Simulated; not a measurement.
# Charge state 0 of Si_Zn in ZnO (P6_3mc), part 2 of 2

How does the lattice of ZnO (P6_3mc) respond to Si_Zn at charge 0, and which states lie at the filling edge? The model is a cell of 72 host atoms with 1 Zn taken out and 1 Si put in.

Plane-wave PAW DFT, r2SCAN; relaxation and single points of a defect supercell.

So far: Set-up; Relaxing the atoms, r2SCAN.

## (3) Single point on the relaxed structure

Level of this step: plane-wave PAW DFT, r2SCAN; single point of a neutral defect supercell on the structure relaxed with r2SCAN; PAW set soft_1.

Defect states can disperse in a cell of this size, so the energy is taken again at a 2×2×2 shifted mesh, on the relaxed structure. This run also reports how far each state near the gap is spread.

The sampling is now a 2×2×2 shifted mesh.

q0.point/input.yaml reads:

```yaml
crystal:
  checkpoint: "../q0.relax.run"
  host: checkpoint
basis:
  ecutwfc: 500
  xc_grid: 2
hamiltonian:
  xc: r2scan
  pseudopotentials: { kind: paw, paw: { folder: soft_1 } }
kpoints:
  mp_grid: { grid: [2, 2, 2], shift: [0.5, 0.5, 0.5] }
scf:
  occupations: { method: fermi_dirac, width: 0.01 }
  max_iter: 100
output:
  forces: true
  eigenvalues: true
  charged_corrections:
    epsilon: [5.3, 5.3, 5.34]
    static_epsilon: [10.07, 10.07, 10.93]
    defect_position: [0.444444, 0.555556, 0.500209]
  eigenstates: { localisation: true }
  populations: true
  band_densities: [{ bands: [v1, v1] }, { bands: [c1, c1] }]
  write_density: true
  write_potential: true
  volumetric_format: npy
checkpoint:
  read: "../q0.relax.run"
  write: "../q0.point.run"
  compress: false
  write_wavefunctions: false
  write_every: 100000
```

Started as:

```console
$ dft run input.yaml --threads 4 --pin off --max-ram 15073MiB --backend cpu --events-out ev --progress --plain --runs-dir out
```

Numbers of over 12 decimals in the logs are rounded to 6 here.

The log of the run:

```text
[...]
crystal.checkpoint: the structure is that of <dir>, a `relax` run, at its step 8: its result, under r2scan at a charge of 0 e; 72 atoms read, 0 with a starting moment; crystal.structure_sha256 for this input is
[...]
Crystal: 72 atoms, lattice volume = 850.248 Å³
Basis set: ecut = 500 eV, 21561 PW (Γ), exchange–correlation on 144×144×160 points (8 copies of the dense FFT grid, shifted against one another)
Bands: 392, of which v1, the nominal top of the filled ones, is band 320 counted from 1 (319 counted from 0)
Symmetry: 1 space group operations
[...]
k-points: 4 of 8 (time reversal used)
[...]
Stability of the state it starts from, as read at its close in the unpolarized treatment: not read negative (Ritz values of 1 − χ₀K, real part plus size of imaginary part, from 0.97 to 1.1, by its mixing steps under no symmetry)
[...]
SCF iter   7: F=-137532.309463 eV  HF=-137532.309463 eV  |F-HF|=1.87e-8  |Δ(HF+E_count)|=   3.78e-9  Δρ=2.61e-6  dr2=4.65e-8  dr2_τ=4.12e-9  ethr=1.56e-11  ⟨swp⟩=10.0  Hψ=10325  notcnv=0
SCF 1 converged in 7 iterations: F = -137532.309463 eV  dr2 = 4.65e-8
[...]
SCF converged after 7 iterations
Free energy (F): -137532.309463 eV
[...]
Internal energy: -137532.309463 eV  (E = F + TS)
E sigma→0 (E₀):  -137532.309463 eV
Fermi energy:    9.778956 eV
[...]
--- Forces (eV/Å), atoms counted from 1 ---
  atom   1  Zn    -0.00619659    -0.00174201    -0.00159523
  atom   2  Zn     0.00678025    -0.00784844    -0.00041948
  [... 6 atoms left out ...]
  atom   9  Zn    -0.00971438     0.00625321     0.00789986
  [... 1 atom left out ...]
  atom  11  O      0.00402910    -0.00968529     0.00383998
  [... 1 atom left out ...]
  atom  13  Zn    -0.01489709     0.00090801     0.00918982
  [... 19 atoms left out ...]
  atom  33  Zn    -0.00789347     0.00635923    -0.00527316
  [... 1 atom left out ...]
  atom  35  O     -0.02310520     0.01305341     0.00715244
  [... 2 atoms left out ...]
  atom  38  Si     0.00628409     0.00868987    -0.01026906
  [... 1 atom left out ...]
  atom  40  O      0.00572240    -0.00546416    -0.02204832
  atom  41  Zn    -0.00650594     0.00021101    -0.00289954
  [... 1 atom left out ...]
  atom  43  O      0.01376891     0.00577797     0.00640402
  [... 1 atom left out ...]
  atom  45  Zn    -0.00380347    -0.00207973     0.01421206
  [... 27 atoms left out ...]
  max |Σ_I F_I| component: 5.55e-3 eV/Å
--- Band table (eV) ---
[...]
[... further k-points left out ...]
--- Löwdin populations: 72 sites ---
  site symbol       q [e]
     0     Zn     10.5417
     1     Zn     10.5463
  [... 6 atoms left out ...]
     8     Zn     10.5522
  [... 1 atom left out ...]
    10      O      7.0473
  [... 1 atom left out ...]
    12     Zn     10.5501
  [... 19 atoms left out ...]
    32     Zn     10.5534
  [... 1 atom left out ...]
    34      O      7.0480
  [... 2 atoms left out ...]
    37     Si      2.4299
  [... 1 atom left out ...]
    39      O      7.0520
    40     Zn     10.5522
  [... 1 atom left out ...]
    42      O      7.0475
  [... 1 atom left out ...]
    44     Zn     10.5502
  [... 27 atoms left out ...]
  spilling = 0.009249 (of n_electrons = 640.000000)
--- Band densities, each state counted as filled ---
  window                                       electrons  max residual (eV)  cut levels
  bands: [v1, v1]                               2.000000             1.5e-9           0
  bands: [c1, c1]                               2.000000             1.2e-4           0
```

Wall time 3.6 min (4 threads of Arm Neoverse V1, shared host); peak memory 7.3 GiB.

Under r2SCAN at a 2×2×2 shifted mesh the largest force component on this structure is 0.02 eV/Å.

States next to the filling edge at the first k-point, on the run's own zero (eigenstates.tsv). The participation number counts the atoms that a state is spread over, of 72; bands count from 0.

```csv
spin,band,energy (eV),occupation,participation,largest share on,share
both,314,6.477,2.00,45.4,O55,0.04
both,315,6.494,2.00,44.2,O52,0.04
both,316,6.518,2.00,46.0,O39,0.05
both,317,6.624,2.00,51.2,O20,0.04
both,318,6.734,2.00,43.3,O55,0.05
both,319,9.401,2.00,70.1,O51,0.02
both,320,10.238,0.00,56.8,Zn14,0.03
both,321,10.306,0.00,58.3,Zn30,0.03
both,322,10.567,0.00,69.0,Zn9,0.02
both,323,11.157,0.00,54.5,Zn13,0.03
both,324,11.236,0.00,56.3,O28,0.03
```

Under r2SCAN at the first k-point of a 2×2×2 shifted mesh, the highest filled state is spread over 70 of 72 atoms, and the lowest empty one, 0.84 eV above it, is spread over 57 of 72 atoms.

Valence electrons by atom (Löwdin), nearest atoms first, with the excess over far atoms of the same element, which can also hold differences between inequivalent host sites (the log counts sites from 0):

```csv
atom,distance from the centre (Å),electrons,excess
Si38,0.02,2.430,-
O43,1.65,7.047,-0.271
O11,1.66,7.047,-0.271
O35,1.67,7.048,-0.270
O40,1.68,7.052,-0.266
Zn41,3.23,10.552,0.006
Zn9,3.23,10.552,0.006
Zn13,3.23,10.550,0.004
```

Smooth density of the highest filled band in the ac plane at fractional y = 0.556, through the centre, with atoms of Zn and O and Si within 0.45 Å of it.

Ten steps, logarithmic in the rise over the least value, from '0' (0.05 × 1e-2 Å⁻³) to '9' (3.27 × 1e-2 Å⁻³), each cell a mean:
```
123422100123422100223422100
023332000023332000123332000
133432101234443100133432101
333333333444444433333333333
432223455444444555432223444
313322455431123555313322444
247872344215641344248862344
159983233048972233169972233
126750232047862133136741233
321123333213322233321123333
432344433332234333443334433
335644311333233212445634322
234544201233332110344543201
245554101134442110245553100
245554210134442101345553211
334444433333333334444444333
422123454421123455432123444
314531455313422455314522444
148972243148972243159972243
158983132158973132169972233
224541233125641233125531233
332123333321123333332223333
443334433442234433443334433
335644322335643322335633322
```
Columns run along a (9.7 Å), rows up along c (10.4 Å). Atoms in or near the plane, at fractional coordinates: Zn at (0.11, 0.00), O at (0.11, 0.19), Zn at (0.11, 0.50), O at (0.11, 0.69), Zn at (0.44, 0.00), O at (0.44, 0.19), Si at (0.44, 0.50), O at (0.44, 0.66), Zn at (0.78, 0.00), O at (0.78, 0.19), Zn at (0.78, 0.50), O at (0.78, 0.69).

Smooth density of the lowest empty band in the ac plane at fractional y = 0.556, through the centre, with atoms of Zn and O and Si within 0.45 Å of it.

Values in units of 1e-2 Å⁻³, 13 rows by 16 columns, each cell a mean:
```
0.1 0.2 0.3 0.1 0.0 0.1 0.3 0.3 0.1 0.0 0.0 0.1 0.2 0.1 0.1 0.0
0.1 0.3 0.3 0.2 0.1 0.2 0.4 0.4 0.2 0.1 0.1 0.1 0.2 0.1 0.1 0.1
0.2 0.1 0.2 0.3 0.6 0.5 0.3 0.3 0.3 0.3 0.2 0.1 0.1 0.1 0.2 0.2
0.1 1.4 1.9 0.2 0.4 0.2 0.6 1.2 0.1 0.2 0.1 0.4 1.9 0.6 0.1 0.2
0.1 1.3 1.4 0.1 0.2 0.1 1.3 1.9 0.1 0.1 0.1 0.2 1.4 0.6 0.1 0.2
0.3 0.2 0.2 0.3 0.2 0.1 0.1 0.2 0.1 0.1 0.1 0.1 0.1 0.1 0.2 0.2
0.2 0.5 0.5 0.3 0.1 0.1 0.2 0.1 0.1 0.0 0.0 0.1 0.4 0.2 0.2 0.1
0.2 0.5 0.6 0.2 0.1 0.1 0.2 0.2 0.1 0.0 0.0 0.2 0.3 0.3 0.1 0.1
0.2 0.3 0.3 0.3 0.3 0.2 0.1 0.1 0.1 0.1 0.1 0.1 0.1 0.1 0.2 0.2
0.2 0.6 0.7 0.2 0.5 0.2 0.3 0.5 0.1 0.2 0.1 0.1 0.6 0.3 0.1 0.3
0.1 1.9 2.7 0.1 0.2 0.1 1.6 2.4 0.2 0.1 0.1 0.5 2.5 0.9 0.1 0.2
0.2 0.3 0.3 0.2 0.3 0.2 0.2 0.3 0.1 0.1 0.1 0.1 0.2 0.1 0.1 0.2
0.2 0.3 0.3 0.4 0.3 0.3 0.3 0.3 0.2 0.1 0.1 0.1 0.2 0.1 0.1 0.1
```
Columns run along a (9.7 Å), rows up along c (10.4 Å). Atoms in or near the plane, at fractional coordinates: Zn at (0.11, 0.00), O at (0.11, 0.19), Zn at (0.11, 0.50), O at (0.11, 0.69), Zn at (0.44, 0.00), O at (0.44, 0.19), Si at (0.44, 0.50), O at (0.44, 0.66), Zn at (0.78, 0.00), O at (0.78, 0.19), Zn at (0.78, 0.50), O at (0.78, 0.69).

Valence density in the ac plane at fractional y = 0.556, through the centre, with atoms of Zn and O and Si within 0.45 Å of it. It is the smooth field of the valence electrons, not physical close to the nuclei.

Values in e/Å³, 13 rows by 16 columns, each cell a mean:
```
 0  5  4  0  0  0  3  7  1  0  0  1  7  2  0  0
 0  0  0  0  0  0  0  0  0  0  0  0  0  0  0  0
 0  0  0  0  0  0  0  0  0  0  0  0  0  0  0  0
 1  3  3  1  0  0  1  2  1  0  0  1  4  2  0  0
 0  3  2  0  0  0  3  5  1  0  0  1  3  1  0  0
 0  2  2  0  0  0  1  1  0  0  0  0  3  1  0  0
 1 15 10  0  0  1  0  0  0  1  0  1 19  5  0  0
 0  1  0  0  0  0  0  0  0  1  0  0  1  0  0  0
 0  0  0  0  0  0  0  0  0  0  0  0  0  0  0  0
 0  1  1  0  0  0  1  1  0  0  0  1  2  1  0  0
 1  5  4  1  0  0  3  6  1  0  0  2  6  2  0  0
 0  1  1  0  0  0  1  1  0  0  0  0  1  0  0  0
 0 11  9  0  0  0  5 14  1  0  0  2 15  3  0  0
```
Columns run along a (9.7 Å), rows up along c (10.4 Å). Atoms in or near the plane, at fractional coordinates: Zn at (0.11, 0.00), O at (0.11, 0.19), Zn at (0.11, 0.50), O at (0.11, 0.69), Zn at (0.44, 0.00), O at (0.44, 0.19), Si at (0.44, 0.50), O at (0.44, 0.66), Zn at (0.78, 0.00), O at (0.78, 0.19), Zn at (0.78, 0.50), O at (0.78, 0.69).

## (4) Outcome

* charge: 0
* total moment: none, the run has no spin polarisation
* energy gained in the first finished relaxation of this state as set up: 4.11 eV, from the randomly displaced start
* largest displacement from the ideal sites: 0.31 Å
* neighbours of Si38: O 1.66, O 1.66, O 1.66, O 1.66, Zn 3.22, Zn 3.22, Zn 3.22, Zn 3.24, Zn 3.24, Zn 3.24, O 3.25, Zn 3.26, Zn 3.26, Zn 3.27 Å
* move of Si38 off its site: 0.02 Å
* highest filled state at the first k-point: spread over 70 of 72 atoms
* lowest empty state at the first k-point: 0.84 eV above it, spread over 57 of 72 atoms

In words: At charge 0 the cell relaxes by 4.11 eV from its start (a figure that depends in part on that start) in its first finished relaxation; after the last one (r2SCAN) atoms stand up to 0.31 Å from the ideal sites; at the first k-point the highest filled state is spread over 70 of 72 atoms and the lowest empty one lies 0.84 eV above it. The energy fell by 4.106 eV from the randomly displaced start; against the sites as typed, O43 ends farthest off, by 0.31 Å, once the mean shift is taken out. Limits: r2SCAN makes the gap too small and tends to spread out bound carriers.

[Logs are printed without paths, hosts, clocks, repeated set-up lines and the standing remarks that a program may print on its own settings, such as how far it seeks lower states.]

[Hosts, paths, dates, database ids (printed as entryN), source tags and the programs' standing remarks are cut or masked in the printed files.]

[A defect's name tells the site on which it was built; relaxed atoms can leave that site.]

[For some hosts the program warned that the k-mesh of the response run may be too coarse for force constants and the static dielectric constant; such warnings are not shown here.]
